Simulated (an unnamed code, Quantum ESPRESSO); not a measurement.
# CeMg (Pm-3m): zone-centre phonons

Aim: the zone-centre modes of CeMg (Pm-3m).

Calculated with Quantum ESPRESSO 7.5; DFT PBEsol, scalar-relativistic, plane waves, PseudoDojo norm-conserving, 4f in core pseudopotentials.

**1. Set-up**

It takes space group Pm-3m (No. 221, cubic). The conventional cell has a = 3.898 Å, b = 3.898 Å, c = 3.898 Å, α = 90.00°, β = 90.00°, γ = 90.00°. Ce has 8 Mg at 3.38 Å nearest. Mg has 8 Ce at 3.38 Å nearest. Farther neighbours are not listed.

Coordinates:

```cif
data_structure
_symmetry_space_group_name_H-M 'Pm-3m'
_symmetry_Int_Tables_number 221
_cell_length_a 3.8980
_cell_length_b 3.8980
_cell_length_c 3.8980
_cell_angle_alpha 90.000
_cell_angle_beta 90.000
_cell_angle_gamma 90.000
_cell_volume 59.23
loop_
_atom_site_label
_atom_site_type_symbol
_atom_site_symmetry_multiplicity
_atom_site_Wyckoff_symbol
_atom_site_fract_x
_atom_site_fract_y
_atom_site_fract_z
_atom_site_occupancy
Ce1 Ce 1 b 0.50000 0.50000 0.50000 1
Mg1 Mg 1 a 0.00000 0.00000 0.00000 1
```

**2. A probe with smearing**

Before anything dear is run, a loose run with smearing shows whether this is a metal and how far the cell is from rest.

Contents of probe.in:

```
&CONTROL
  calculation = 'scf'
  prefix      = 'x'
  outdir      = './tmp'
  pseudo_dir  = './pseudo'
  tprnfor     = .true.
  tstress     = .true.
  verbosity   = 'high'
/
&SYSTEM
  ibrav       = 0
  nat         = 2
  ntyp        = 2
  ecutwfc     = 76.0
  input_dft   = 'pbesol'
  occupations = 'smearing'
  smearing    = 'gaussian'
  degauss     = 0.01
/
&ELECTRONS
  conv_thr         = 1.0d-07
  mixing_beta      = 0.7
  electron_maxstep = 100
/
ATOMIC_SPECIES
 Ce    140.1160  Ce.upf
 Mg     24.3050  Mg.upf
CELL_PARAMETERS angstrom
     3.898000000    0.000000000    0.000000000
     0.000000000    3.898000000    0.000000000
     0.000000000    0.000000000    3.898000000
ATOMIC_POSITIONS crystal
 Ce     0.500000000   0.500000000   0.500000000
 Mg     0.000000000   0.000000000   0.000000000
K_POINTS automatic
 6 6 6 0 0 0
```

Run with:

```sh
$ OMP_NUM_THREADS=1 mpirun -n 4 pw.x -nk 4 -in probe.in > probe.out
```

The log of the run:

```text
[banners, grids, parts of the stress and lines that vanish by symmetry left out]
Program PWSCF v.7.5
     IMPORTANT: XC functional enforced from input :
     Exchange-correlation= PBESOL
                           (   1   4  10   8   0   0   0)
[...]
kinetic-energy cutoff     =      76.0000  Ry
     charge density cutoff     =     304.0000  Ry
     scf convergence threshold =      1.0E-07
[...]
Exchange-correlation= PBESOL
                           (   1   4  10   8   0   0   0)
[...]
48 Sym. Ops., with inversion, found
[...]
(     0          1          0      )
                  (     0          0          1      )
[...]
(  0.0000000  1.0000000  0.0000000 )
                  (  0.0000000  0.0000000  1.0000000 )
[...]
(     0         -1          0      )
[...]
(  0.0000000 -1.0000000  0.0000000 )
[...]
(     0          0          1      )
                  (     1          0          0      )
[...]
( -1.0000000  0.0000000  0.0000000 )
                  (  0.0000000  1.0000000  0.0000000 )
[...]
number of k points=    20  Gaussian smearing, width (Ry)=  0.0100
[...]
End of self-consistent calculation
[...]
the Fermi energy is     8.7021 ev
!    total energy              =    -189.97016184 Ry
[...]
convergence has been achieved in   5 iterations
[...]
atom    1 type  1   force =     0.00000000    0.00000000    0.00000000
     atom    2 type  2   force =     0.00000000    0.00000000    0.00000000
[...]
Total force =     0.000000     Total SCF correction =     0.000000
[...]
total   stress  (Ry/bohr**3)                   (kbar)     P=       -3.48
[...]
XML data file, charge density, pseudopotentials, collected wavefunctions

   JOB DONE.
```

The job ended after 4.3 s (4 MPI ranks of Intel Xeon Platinum 8488C (Sapphire Rapids), shared host).

Read from the output:

- volume per atom: 29.61 Å³
- pressure: -0.3480 GPa
- gap on the k-mesh: 0 eV

No gap opens on this mesh, so smearing is kept; the start stands at -0.35 GPa.

**3. Relaxation**

The harmonic expansion starts where the forces on the atoms vanish, and stress shifts the frequencies, so cell and atoms are relaxed with tight thresholds.

Contents of relax.in:

```
&CONTROL
  calculation   = 'vc-relax'
  prefix        = 'x'
  outdir        = './tmp'
  pseudo_dir    = './pseudo'
  tprnfor       = .true.
  tstress       = .true.
  forc_conv_thr = 2.0d-05
  etot_conv_thr = 1.0d-07
  nstep         = 40
/
&SYSTEM
  ibrav       = 0
  nat         = 2
  ntyp        = 2
  ecutwfc     = 76.0
  input_dft   = 'pbesol'
  occupations = 'smearing'
  smearing    = 'mv'
  degauss     = 0.02
/
&ELECTRONS
  conv_thr         = 1.0d-11
  mixing_beta      = 0.7
  electron_maxstep = 100
/
&IONS
/
&CELL
  press_conv_thr = 0.1
/
ATOMIC_SPECIES
 Ce    140.1160  Ce.upf
 Mg     24.3050  Mg.upf
CELL_PARAMETERS angstrom
     3.898000000    0.000000000    0.000000000
     0.000000000    3.898000000    0.000000000
     0.000000000    0.000000000    3.898000000
ATOMIC_POSITIONS crystal
 Ce     0.500000000   0.500000000   0.500000000
 Mg     0.000000000   0.000000000   0.000000000
K_POINTS automatic
 8 8 8 0 0 0
```

Run with:

```sh
$ OMP_NUM_THREADS=1 mpirun -n 4 pw.x -nk 4 -in relax.in > relax.out
```

The log of the run:

```text
[banners, grids, parts of the stress and lines that vanish by symmetry left out]
[banner, memory and clock lines left out]
Program PWSCF v.7.5

[...]
Exchange-correlation= PBESOL
                           (   1   4  10   8   0   0   0)
[...]
kinetic-energy cutoff     =      76.0000  Ry
     charge density cutoff     =     304.0000  Ry
     scf convergence threshold =      1.0E-11
[...]
energy convergence thresh.=      1.0E-07
     force convergence thresh. =      2.0E-05
     press convergence thresh. =      1.0E-01
     Exchange-correlation= PBESOL
                           (   1   4  10   8   0   0   0)
[...]
48 Sym. Ops., with inversion, found
[...]
number of k points=    35  Marzari-Vanderbilt smearing, width (Ry)=  0.0200
[...]
End of self-consistent calculation
[...]
the Fermi energy is     8.7628 ev
!    total energy              =    -189.97053330 Ry
[...]
convergence has been achieved in   8 iterations
[...]
atom    1 type  1   force =     0.00000000    0.00000000    0.00000000
     atom    2 type  2   force =     0.00000000    0.00000000    0.00000000
     Total force =     0.000000     Total SCF correction =     0.000000
[...]
total   stress  (Ry/bohr**3)                   (kbar)     P=       -6.28
[...]
number of bfgs steps    =   0
[...]
CELL_PARAMETERS (angstrom)
[...]
ATOMIC_POSITIONS (crystal)
Ce               0.5000000000        0.5000000000        0.5000000000
Mg               0.0000000000        0.0000000000        0.0000000000
[...]
New effective cutoffs (rho, wfc):  304.05   76.16
[...]
End of self-consistent calculation
[...]
the Fermi energy is     8.7974 ev
!    total energy              =    -189.97058186 Ry
[...]
convergence has been achieved in   4 iterations
[...]
atom    1 type  1   force =     0.00000000    0.00000000    0.00000000
     atom    2 type  2   force =     0.00000000    0.00000000    0.00000000
     Total force =     0.000000     Total SCF correction =     0.000000
[...]
total   stress  (Ry/bohr**3)                   (kbar)     P=       -4.91
[...]
number of bfgs steps    =   1
[...]
CELL_PARAMETERS (angstrom)
[...]
ATOMIC_POSITIONS (crystal)
Ce               0.5000000000        0.5000000000        0.5000000000
Mg               0.0000000000        0.0000000000        0.0000000000
[...]
New effective cutoffs (rho, wfc):  305.02   76.40
[...]
End of self-consistent calculation
[...]
the Fermi energy is     8.8495 ev
!    total energy              =    -189.97063220 Ry
[...]
convergence has been achieved in   6 iterations
[...]
atom    1 type  1   force =     0.00000000    0.00000000    0.00000000
     atom    2 type  2   force =     0.00000000    0.00000000    0.00000000
     Total force =     0.000000     Total SCF correction =     0.000000
[...]
total   stress  (Ry/bohr**3)                   (kbar)     P=       -2.84
[...]
number of bfgs steps    =   2
[...]
CELL_PARAMETERS (angstrom)
[...]
ATOMIC_POSITIONS (crystal)
[...]
New effective cutoffs (rho, wfc):  306.36   76.74
[...]
End of self-consistent calculation
[...]
the Fermi energy is     8.9209 ev
!    total energy              =    -189.97065710 Ry
[...]
convergence has been achieved in   6 iterations
[...]
atom    1 type  1   force =     0.00000000    0.00000000    0.00000000
     atom    2 type  2   force =     0.00000000    0.00000000    0.00000000
     Total force =     0.000000     Total SCF correction =     0.000000
[...]
total   stress  (Ry/bohr**3)                   (kbar)     P=        0.02
[...]
number of bfgs steps    =   3
[...]
small trust_radius: resetting bfgs history
[...]
CELL_PARAMETERS (angstrom)
[...]
ATOMIC_POSITIONS (crystal)
[...]
New effective cutoffs (rho, wfc):  306.36   76.74
[...]
End of self-consistent calculation
[...]
the Fermi energy is     8.9208 ev
!    total energy              =    -189.97065710 Ry
[...]
convergence has been achieved in   2 iterations
[...]
atom    1 type  1   force =     0.00000000    0.00000000    0.00000000
     atom    2 type  2   force =     0.00000000    0.00000000    0.00000000
     Total force =     0.000000     Total SCF correction =     0.000000
[...]
total   stress  (Ry/bohr**3)                   (kbar)     P=        0.01
[...]
bfgs converged in   5 scf cycles and   4 bfgs steps
[...]
End of BFGS Geometry Optimization
     Final enthalpy           =    -189.9706570988 Ry
     File ./tmp/x.bfgs deleted, as requested
[...]
CELL_PARAMETERS (angstrom)
[...]
ATOMIC_POSITIONS (crystal)
Ce               0.5000000000        0.5000000000        0.5000000000
Mg               0.0000000000        0.0000000000        0.0000000000
[...]
Final scf calculation at the relaxed structure.
[...]
kinetic-energy cutoff     =      76.0000  Ry
     charge density cutoff     =     304.0000  Ry
     scf convergence threshold =      1.0E-13
[...]
press convergence thresh. =      1.0E-01
     Exchange-correlation= PBESOL
                           (   1   4  10   8   0   0   0)
[...]
48 Sym. Ops., with inversion, found
[...]
number of k points=    35  Marzari-Vanderbilt smearing, width (Ry)=  0.0200
[...]
c_bands:  1 eigenvalues not converged
[...]
End of self-consistent calculation
[...]
the Fermi energy is     8.9209 ev
!    total energy              =    -189.97054413 Ry
[...]
convergence has been achieved in   9 iterations
[...]
atom    1 type  1   force =     0.00000000    0.00000000    0.00000000
     atom    2 type  2   force =     0.00000000    0.00000000    0.00000000
     Total force =     0.000000     Total SCF correction =     0.000000
[...]
total   stress  (Ry/bohr**3)                   (kbar)     P=       -0.68
[...]
XML data file, charge density, pseudopotentials, collected wavefunctions
```

Elapsed: 32 s, on 4 MPI ranks.

Relaxation path:

```
step  energy less that of the first step (eV)  largest force (eV/Å)  pressure (GPa)  volume (Å³)
   1                                   0.0000                0.0000           -0.63        59.23
   2                                  -0.0007                0.0000           -0.49        59.04
   3                                  -0.0013                0.0000           -0.28        58.76
   4                                  -0.0017                0.0000            0.00        58.37
   5                                  -0.0017                0.0000            0.00        58.37
   6                                  -0.0001                0.0000           -0.07        58.37
```

```
conventional cell, symmetrised  before  after  change
                         a (Å)   3.898  3.879  -0.5 %
                         b (Å)   3.898  3.879  -0.5 %
                         c (Å)   3.898  3.879  -0.5 %
              volume (Å³/atom)   29.61  29.19  -1.4 %
```

Final coordinates:

```
Ce Mg
1.0
     3.87914    0.00000    0.00000
     0.00000    3.87914    0.00000
     0.00000    0.00000    3.87914
Ce Mg
1 1
Cartesian
  1.9396 1.9396 1.9396
  0.0000 0.0000 0.0000
```

The last row of the table of steps is pw.x's closing run on a basis chosen anew for the final cell, so its energy can jump.

This step gave:

| Property | Result |
| --- | --- |
| volume per atom | 29.19 Å³ |
| pressure | -0.068 GPa |

The volume changes by -1.4 % from the cell with which this run began.

**4. Ground state**

The response is built on this ground state, so it is converged far tighter than an energy would need. Smearing stays on, as the first look found no gap above 0.3 eV.

Contents of scf.in:

```
&CONTROL
  calculation = 'scf'
  prefix      = 'x'
  outdir      = './tmp'
  pseudo_dir  = './pseudo'
  tprnfor     = .true.
  tstress     = .true.
/
&SYSTEM
  ibrav       = 0
  nat         = 2
  ntyp        = 2
  ecutwfc     = 76.0
  input_dft   = 'pbesol'
  occupations = 'smearing'
  smearing    = 'mv'
  degauss     = 0.02
/
&ELECTRONS
  conv_thr         = 1.0d-12
  mixing_beta      = 0.7
  electron_maxstep = 100
/
ATOMIC_SPECIES
 Ce    140.1160  Ce.upf
 Mg     24.3050  Mg.upf
CELL_PARAMETERS angstrom
     3.879139192    0.000000000    0.000000000
     0.000000000    3.879139192    0.000000000
     0.000000000    0.000000000    3.879139192
ATOMIC_POSITIONS crystal
 Ce     0.500000000   0.500000000   0.500000000
 Mg     0.000000000   0.000000000   0.000000000
K_POINTS automatic
 8 8 8 0 0 0
```

Run with:

```sh
$ OMP_NUM_THREADS=1 mpirun -n 4 pw.x -nk 4 -in scf.in > scf.out
```

The log of the run:

```text
[banners, grids, parts of the stress and lines that vanish by symmetry left out]
[banner, memory and clock lines left out]
Program PWSCF v.7.5

[...]
Exchange-correlation= PBESOL
                           (   1   4  10   8   0   0   0)
[...]
kinetic-energy cutoff     =      76.0000  Ry
     charge density cutoff     =     304.0000  Ry
     scf convergence threshold =      1.0E-12
[...]
Exchange-correlation= PBESOL
                           (   1   4  10   8   0   0   0)
[...]
48 Sym. Ops., with inversion, found
[...]
number of k points=    35  Marzari-Vanderbilt smearing, width (Ry)=  0.0200
[...]
End of self-consistent calculation
[...]
the Fermi energy is     8.9209 ev
!    total energy              =    -189.97054413 Ry
[...]
convergence has been achieved in   9 iterations
[...]
atom    1 type  1   force =     0.00000000    0.00000000    0.00000000
     atom    2 type  2   force =     0.00000000    0.00000000    0.00000000
     Total force =     0.000000     Total SCF correction =     0.000000
[...]
total   stress  (Ry/bohr**3)                   (kbar)     P=       -0.68
[...]
XML data file, charge density, pseudopotentials, collected wavefunctions
```

Run time: 9.2 s. Hardware: 4 MPI ranks.

The cell stands at -0.068 GPa, close enough for phonons.

**5. Linear response at Γ**

At q = 0 one unit cell holds all displacements; symmetry groups them into irreducible representations that are solved one by one. With smeared occupations no response to a homogeneous field can be asked.

Contents of ph.in:

```
phonons
&INPUTPH
  prefix       = 'x'
  outdir       = './tmp'
  fildyn       = 'g.dyn'
  tr2_ph       = 1.0d-18
  alpha_mix(1) = 0.4
  nmix_ph      = 8
/
0.000000000 0.000000000 0.000000000
```

Run with:

```sh
$ OMP_NUM_THREADS=1 mpirun -n 4 ph.x -nk 4 -in ph.in > ph.out
```

The log of the run:

```text
[banners, grids, parts of the stress and lines that vanish by symmetry left out]
[banner, memory and clock lines left out]
Program PHONON v.7.5

     ./tmp/x.save/

     IMPORTANT: XC functional enforced from input :
     Exchange-correlation= PBESOL
                           (   1   4  10   8   0   0   0)
     Any further DFT definition will be discarded
     Please, verify this is what you really want

     G-vector sticks info

     Reading collected, re-writing distributed wavefunctions in ./tmp/

     Number and degeneracy of irreps per q-point
       N         xq(1)         xq(2)         xq(3)   N irreps
       1   0.000000000   0.000000000   0.000000000       2
        3   3

     Calculation of q =    0.0000000   0.0000000   0.0000000

     phonons

     bravais-lattice index     =            0
     lattice parameter (alat)  =       7.3305  a.u.
     unit-cell volume          =     393.9152 (a.u.)^3
     number of atoms/cell      =            2
     number of atomic types    =            2
     kinetic-energy cut-off    =      76.0000  Ry
     charge density cut-off    =     304.0000  Ry
     convergence threshold     =      1.0E-18
     beta                      =       0.4000
     number of iterations used =            8
     Exchange-correlation= PBESOL
                           (   1   4  10   8   0   0   0)

     celldm(1)=    7.33051  celldm(2)=    0.00000  celldm(3)=    0.00000
     celldm(4)=    0.00000  celldm(5)=    0.00000  celldm(6)=    0.00000

     crystal axes: (cart. coord. in units of alat)
               a(1) = (  1.0000  0.0000  0.0000 )
               a(2) = (  0.0000  1.0000  0.0000 )
               a(3) = (  0.0000  0.0000  1.0000 )

     reciprocal axes: (cart. coord. in units 2 pi/alat)
               b(1) = (  1.0000  0.0000  0.0000 )
               b(2) = (  0.0000  1.0000  0.0000 )
               b(3) = (  0.0000  0.0000  1.0000 )

     Atoms inside the unit cell:

     Cartesian axes

     site n.  atom      mass           positions (alat units)
        1  Ce    140.1160   tau(    1) = (    0.50000    0.50000    0.50000  )
        2  Mg     24.3050   tau(    2) = (    0.00000    0.00000    0.00000  )

     Computing dynamical matrix for
                    q = (   0.0000000   0.0000000   0.0000000 )

     49 Sym.Ops. (with q -> -q+G )

     G cutoff =  413.7922  (  35273 G-vectors)     FFT grid: ( 45, 45, 45)

     number of k points=    35  Marzari-Vanderbilt smearing, width (Ry)=  0.0200
                       cart. coord. in units 2pi/alat
        k(    1) = (   0.0000000   0.0000000   0.0000000), wk =   0.0039062
        k(    2) = (   0.0000000   0.0000000   0.1250000), wk =   0.0234375
        k(    3) = (   0.0000000   0.0000000   0.2500000), wk =   0.0234375
        [... further k-points left out ...]

     PseudoPot. # 1 for Ce read from file:
     ./pseudo/Ce.upf
     Pseudo is Norm-conserving + core correction, Zval = 11.0
     Using radial grid of 1804 points,  7 beta functions with:
                l(1) =   0
                l(2) =   0
                l(3) =   1
                l(4) =   1
                l(5) =   2
                l(6) =   2
                l(7) =   3

     PseudoPot. # 2 for Mg read from file:
     ./pseudo/Mg.upf
     Pseudo is Norm-conserving, Zval = 10.0
     Using radial grid of 1510 points,  4 beta functions with:
                l(1) =   0
                l(2) =   0
                l(3) =   1
                l(4) =   1

     Mode symmetry, O_h (m-3m)  point group:

     Atomic displacements:
     There are    2 irreducible representations

     Representation     1      3 modes -  To be done

     Representation     2      3 modes -  To be done

     Alpha used in Ewald sum =   2.8000

     Representation #   1 modes #   1   2   3

     Self-consistent Calculation
      thresh= 1.000E-02 alpha_mix =  0.400 |ddv_scf|^2 =  1.573E-06
      thresh= 1.254E-04 alpha_mix =  0.400 |ddv_scf|^2 =  1.506E-07
      thresh= 3.881E-05 alpha_mix =  0.400 |ddv_scf|^2 =  1.016E-08
      thresh= 1.008E-05 alpha_mix =  0.400 |ddv_scf|^2 =  3.398E-10
      thresh= 1.843E-06 alpha_mix =  0.400 |ddv_scf|^2 =  7.920E-12
      thresh= 2.814E-07 alpha_mix =  0.400 |ddv_scf|^2 =  5.809E-13
      thresh= 7.622E-08 alpha_mix =  0.400 |ddv_scf|^2 =  2.697E-15
      thresh= 5.193E-09 alpha_mix =  0.400 |ddv_scf|^2 =  1.043E-17
      thresh= 3.230E-10 alpha_mix =  0.400 |ddv_scf|^2 =  1.157E-18
      thresh= 1.076E-10 alpha_mix =  0.400 |ddv_scf|^2 =  9.090E-21

     End of self-consistent calculation

     Convergence has been achieved

     Representation #   2 modes #   4   5   6

     Self-consistent Calculation
      thresh= 1.000E-02 alpha_mix =  0.400 |ddv_scf|^2 =  4.088E-07
      thresh= 6.394E-05 alpha_mix =  0.400 |ddv_scf|^2 =  1.294E-08
      thresh= 1.137E-05 alpha_mix =  0.400 |ddv_scf|^2 =  8.060E-10
      thresh= 2.839E-06 alpha_mix =  0.400 |ddv_scf|^2 =  5.756E-12
      thresh= 2.399E-07 alpha_mix =  0.400 |ddv_scf|^2 =  2.557E-13
      thresh= 5.057E-08 alpha_mix =  0.400 |ddv_scf|^2 =  3.833E-14
      thresh= 1.958E-08 alpha_mix =  0.400 |ddv_scf|^2 =  7.379E-16
      thresh= 2.716E-09 alpha_mix =  0.400 |ddv_scf|^2 =  4.987E-18
      thresh= 2.233E-10 alpha_mix =  0.400 |ddv_scf|^2 =  1.262E-18
      thresh= 1.123E-10 alpha_mix =  0.400 |ddv_scf|^2 =  4.055E-21

     End of self-consistent calculation

     Convergence has been achieved

     Number of q in the star =    1
     List of q in the star:
          1   0.000000000   0.000000000   0.000000000

     Diagonalizing the dynamical matrix

     q = (    0.000000000   0.000000000   0.000000000 )

 **************************************************************************
     freq (    1) =       0.482836 [THz] =      16.105663 [cm-1]
     freq (    2) =       0.482836 [THz] =      16.105663 [cm-1]
     freq (    3) =       0.482836 [THz] =      16.105663 [cm-1]
     freq (    4) =       6.321183 [THz] =     210.851974 [cm-1]
     freq (    5) =       6.321183 [THz] =     210.851974 [cm-1]
     freq (    6) =       6.321183 [THz] =     210.851974 [cm-1]
 **************************************************************************

     Mode symmetry, O_h (m-3m)  point group:

     freq (   1-   3) =         16.1  [cm-1]   --> T_1u G_15  G_4- I
     freq (   4-   6) =        210.9  [cm-1]   --> T_1u G_15  G_4- I
```

Elapsed: 2.3 min, on 4 MPI ranks.

Read from the output:

| Item | Value |
| --- | --- |
| largest acoustic frequency at the zone centre before the sum rule | 16.11 cm⁻¹ |
| highest optical zone-centre mode (no LO-TO term) | 210.8 cm⁻¹ |
| lowest optical zone-centre mode | 210.8 cm⁻¹ |

The acoustic modes at Γ come out as far as 16.1 cm⁻¹ from zero, where they should vanish, a sizeable error of basis and grid or of the response kernel of this functional.

(Continued in part 2 of 2.)

[Host names and launcher messages were left out of these logs when they were recorded.]

[Logs are printed without paths, hosts, clocks, repeated set-up lines and the standing remarks that a program may print on its own settings, such as how far it seeks lower states.]

[Hosts, paths, dates, database ids (printed as entryN), source tags and the programs' standing remarks are cut or masked in the printed files.]
